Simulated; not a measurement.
# From J_ij to an ordering temperature, by hand: Ca2CuO3

The couplings of Ca2CuO3 come from one DFT run. What ordering temperature do they give in mean field, and can the program's values be reproduced by hand?

Main program and level: unnamed code; PBEsol with U = 6 eV on Cu d; plane-wave spin-polarised DFT, collinear, default PAW files, exchange couplings from one run's states.

In doubt: couplings from runs with rigid moments are approximate, which bears on exchange couplings and what follows from them.

**1. Set-up**

It takes space group Immm (No. 71, orthorhombic). The conventional cell has a = 3.259 Å, b = 3.779 Å, c = 12.239 Å, α = 90.00°, β = 90.00°, γ = 90.00°. Ca has 7 O at 2.33 to 2.50 Å nearest. Nearest to Cu lie 4 O at 1.89 to 1.96 Å. O has 1 Cu at 1.96 Å and 5 Ca at 2.33 to 2.50 Å nearest. Nearest to O lie 2 Cu at 1.89 Å and 4 Ca at 2.45 Å. Farther neighbours and most contacts between anions are not listed.

**2. What the run gave**

The input, input.yaml:

```yaml
crystal:
  lattice:
    - [-1.6295, 1.8895, 6.1195]
    - [1.6295, -1.8895, 6.1195]
    - [3.259, 3.779, -12.239]
  atoms:
    - { symbol: Ca, position: [0.85, 0.35, 0.25] }
    - { symbol: Ca, position: [0.85, 0.35, 0.75] }
    - { symbol: Ca, position: [0.15, 0.65, 0.25] }
    - { symbol: Ca, position: [0.15, 0.65, 0.75] }
    - { symbol: Cu, position: [0.5, 0.0, 0.25], spin: 0.5 }
    - { symbol: Cu, position: [0.5, 0.0, 0.75], spin: -0.5 }
    - { symbol: O, position: [0.66, 0.16, 0.25] }
    - { symbol: O, position: [0.66, 0.16, 0.75] }
    - { symbol: O, position: [0.34, 0.84, 0.25] }
    - { symbol: O, position: [0.34, 0.84, 0.75] }
    - { symbol: O, position: [0.0, 0.0, 0.0] }
    - { symbol: O, position: [0.0, 0.0, 0.5] }
magnetization:
  spin_polarized: true
kpoints:
  mp_grid: { grid: [10, 10, 5] }
  band_path:
    path:
      - [0.0, 0.0, 0.0]
      - [-0.5, -0.5, 1.0]
      - [-0.5, -0.5, 1.5]
      - [0.0, 0.0, 0.5]
      - [0.0, 0.0, 0.0]
      - [0.0, -0.5, 1.0]
      - [0.0, 0.0, 0.0]
    npoints: 11
hamiltonian:
  xc: pbesol
  hubbard:
    sites: [{ species: Cu, l: d, u_eff: 6.0, starting_ns: occupation_matrices }]
scf:
  occupations: { method: fermi_dirac, width: 0.02 }
  lower_state_search: "off"
output:
  write_bands: true
  eigenstates:
    nscf_kmesh: { grid: [10, 10, 5] }
    top_band: c114
    exchange_couplings: { magnetic: [{ species: Cu }] }
checkpoint:
  read: ground.run
```

Run with:

```bash
$ dft run input.yaml --threads 8 --pin off --max-ram 15360MiB --backend cpu --events-out ev --progress --plain --runs-dir out
```

Numbers of over 12 decimals in the logs are rounded to 6 here.

Log:

```text
[...]
k-point 1 ↑: bands = [... 53 lower, 8.1753, 8.1896, 8.2330, 8.4545, 10.7956, 11.9073, 12.3010, 13.6062, ... 9 higher]
  k-point 2 ↑: bands = [... 53 lower, 7.9882, 8.0867, 8.1336, 8.9100, 10.5627, 12.9651, 13.0958, 14.3757, ... 9 higher]
  k-point 140 ↓: bands = [... 53 lower, 7.8715, 8.3511, 8.4123, 9.1810, 10.7475, 12.9752, 13.4488, 14.3245, ... 9 higher]
Occupation matrices written to <dir>
[key lines of the parts left out:]
SCF converged after 20 iterations
Magnetization: 0.0000 μB (57.0000 up, 57.0000 down)
Free energy (F): -23726.846550 eV
Fermi energy:    9.850172 eV
```

It took 29 min on 8 threads of Arm Neoverse V2, shared host; peak memory 5.9 GiB; 3.8 h of CPU time.

This run about the antiferromagnetic state, at constrained moments, gave the couplings below. The convention is E = −Σ J_ij e_i·e_j over ordered pairs of unit vectors, so every pair counts twice and J > 0 favours parallel moments. The Cu atoms that carry the moments see the same couplings, so one of them stands for all; s is +1 for neighbours whose moment is parallel in this state and −1 for opposed ones.

| distance (Å) | neighbours z | s | J (meV) |
| --- | --- | --- | --- |
| 3.26 | 2 | -1 | -0.143 |
| 3.78 | 2 | -1 | -27.5 |
| 4.99 | 2 | +1 | 0.0597 |
| 4.99 | 2 | +1 | 0.0448 |
| 6.52 | 2 | +1 | -0.00108 |
| 6.61 | 4 | +1 | -0.0556 |
| 6.61 | 4 | -1 | -0.0271 |
| 7.53 | 4 | -1 | -0.00077 |
| 7.56 | 2 | +1 | 3.5 |

Shells beyond 7.56 Å are left out: from this cut on the running sum stays, over the next shells, within 2.5 % of the sum out to 11.7 Å, so closeness to the program's value is partly built in; the exercise shows the formula.

**3. The molecular field**

Replace the neighbours of one spin by their thermal mean, ⟨e_j⟩ = s_j m ẑ. Since each pair enters the energy twice, the spin feels E = −h e_z with h = 2 J₀ m and J₀ = Σ z s J. A classical unit vector in this field has m = L(h/k_BT), and the Langevin function starts as L(x) ≈ x/3. A solution with m ≠ 0 first appears where 2 J₀/(3 k_BT) = 1.

| distance (Å) | z × s × J | term (meV) | running J₀ (meV) | 2 J₀/3k_B (K) |
| --- | --- | --- | --- | --- |
| 3.26 | 2 × (-1) × (-0.143) | 0.286 | 0.286 | 2.21 |
| 3.78 | 2 × (-1) × (-27.5) | 55 | 55.3 | 428 |
| 4.99 | 2 × (+1) × (0.0597) | 0.119 | 55.4 | 429 |
| 4.99 | 2 × (+1) × (0.0448) | 0.0896 | 55.5 | 429 |
| 6.52 | 2 × (+1) × (-0.00108) | -0.00216 | 55.5 | 429 |
| 6.61 | 4 × (+1) × (-0.0556) | -0.222 | 55.3 | 428 |
| 6.61 | 4 × (-1) × (-0.0271) | 0.108 | 55.4 | 428 |
| 7.53 | 4 × (-1) × (-0.00077) | 0.00308 | 55.4 | 428 |
| 7.56 | 2 × (+1) × (3.5) | 7 | 62.4 | 483 |

With k_B = 0.08617 meV/K: T = 2 × 62.38 / (3 × 0.08617) = 483 K. The program, summing all shells, gives 492 K.

**4. A check against total energies**

The energy of a collinear order is −Σ z s J a spin, with the signs s of that order. Summed by program over every pair out to 11.7 Å, against the free energies of self-consistent runs at a smearing of 0.02 eV (meV a magnetic atom, above «antiferro q=(0,0,1/2) +−»; q in fractions of the reciprocal vectors of the smallest cell):

| typed order | from the couplings | self-consistent | largest moment (μB) |
| --- | --- | --- | --- |
| antiferro q=(0,1/2,1/2) +− | 1.00 | 1.03 | 0.45 |
| antiferro q=(0,1/2,0) +− | 112 | 131 | 0.23 |

**5. Outcome**

| Item | Value |
| --- | --- |
| J₀ from the table | 62.4 meV |
| mean-field temperature by hand | 483 K |
| mean-field temperature of the program | 492 K |

What this shows: The table gives J₀ = 62.4 meV and a mean-field temperature of 483 K, 2.0 % from the program's value. Summed by distance, the neighbours at 3.78 Å support the order most, with 55 meV. The couplings miss the energies of the other orders by up to 14 %; leaving out the last 1 Å of pairs moves the sums by up to 2.18 meV. Mean field leaves out fluctuations and overshoots; the program gave no Tyablikov temperature for this state.

Caveats: In sibling runs with other settings (the kind of rotation; 1 of 1 at rigid moments) this order is in none of them the lowest by its couplings. This exercise is set only for crystals whose listed pairs give the program's mean-field value within 4 %, so that agreement is no test of the method. Temperatures are for classical spins of fixed length. Moments collapsed or turned in other starts, so a Heisenberg model is a rough guide here. The cell is a database entry; whether it is the phase that this substance takes at low temperature was not checked, so the results belong to this structure alone. Left out of this account: 2 Monte Carlo runs that failed a check (kept pairs that miss the full mean field or do not join the spins in all directions, a cold end out of equilibrium, or a doubtful anisotropy). The program's own search for lower states was off in the run that this rests on.

[Logs and program files are shortened in this print: banners, set-up blocks, solver, clock and traceback lines can be left out without a mark of their own.]

[Logs are printed without paths, hosts, clocks, repeated set-up lines and the standing remarks that a program may print on its own settings, such as how far it seeks lower states.]

[Hosts, paths, dates, database ids (printed as entryN), source tags and the programs' standing remarks are cut or masked in the printed files.]

[Where a cell is said to come from a database of computed structures, the database is the Materials Project.]
